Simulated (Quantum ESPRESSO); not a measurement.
# Calculated records

GaP (F-43m): converging a phonon run. The structure is cubic, space group F-43m (No. 216). The conventional cell has a = 5.387 Å, b = 5.387 Å, c = 5.387 Å, α = 90.00°, β = 90.00°, γ = 90.00°. Nearest to Ga lie 4 P at 2.33 Å. Nearest to P lie 4 Ga at 2.33 Å. Farther neighbours are not listed. The calculation used DFT LDA, scalar-relativistic, plane waves, PseudoDojo norm-conserving pseudopotentials in Quantum ESPRESSO 7.5, with cutoff 88 Ry, 8×8×8 k-mesh, fixed occupations, response threshold 1.00e-18, field response on, q point (0, 0, 0) in one of its runs. The space group after relaxation is F-43m and the volume per atom is 19.5 Å³. The gap on the k-mesh is 1.44 eV. The highest optical zone-centre mode (no LO-TO term) is 365.3 cm⁻¹ and the highest mode moved by the LO-TO term (probably not converged in the k mesh) is 394.7 cm⁻¹. The mean high-frequency dielectric constant (probably not converged in the k mesh) is 11.6, the largest Born charge in size (third of the trace) (probably not converged in the k mesh) is 2.16 e and the mean static dielectric constant (probably not converged in the k mesh) is 13.5. The imaginary optical modes at the zone centre (no q mesh in this session) are none and the shift between the two tightest values of k divisions is 0 cm⁻¹. The step to the tightest k divisions moves no mode (acoustic ones at Γ apart) by more than 0.05 cm⁻¹, and from k divisions 6 on these modes hold within 1 cm⁻¹ of the tightest run. Over the series in k divisions the highest listed mode runs from 365.2 to 367.8 cm⁻¹ and the CPU time spans a factor of 18. The field response is not converged in its k mesh. ε∞, the Born charges and what follows from them are probably not converged in the k mesh. These are harmonic frequencies at zero temperature: anharmonic shifts and linewidths and thermal expansion are left out.

Measured cost of this study's runs, whether or not they are used above (LDA, GaP, 2 atoms), on shared hosts:

| program | run | k-mesh | cutoff | hardware | runs | wall time |
| --- | --- | --- | --- | --- | --- | --- |
| Quantum ESPRESSO's pw.x | SCF | 4×4×4 to 16×16×16 | 88 Ry | 4 MPI ranks of Arm Neoverse V1 | 8 | 3.2 to 41 s each |
| Quantum ESPRESSO's pw.x | cell relaxation | 8×8×8 | 106 Ry | 4 MPI ranks of Arm Neoverse V1 | 1 | 45 s |
| Quantum ESPRESSO's ph.x | phonons by linear response | 8×8×8 to 16×16×16 | 88 Ry | 4 MPI ranks of Arm Neoverse V1 | 6 | 3.6 to 17 min each |
| Quantum ESPRESSO's dynmat.x | zone-centre modes, IR and Raman | 8×8×8 | 88 Ry | 1 thread of Arm Neoverse V1 | 2 | 0.45 to 0.46 s each |
| Quantum ESPRESSO's ph.x | phonons by linear response (altered settings) | 4×4×4 to 6×6×6 | 88 Ry | 4 MPI ranks of Arm Neoverse V1 | 2 | 58 s to 1.9 min each |

Each time is that of one step. Some steps read the files of earlier runs, which need not all be listed here.

[Hosts, paths, dates, database ids (printed as entryN), source tags and the programs' standing remarks are cut or masked in the printed files.]
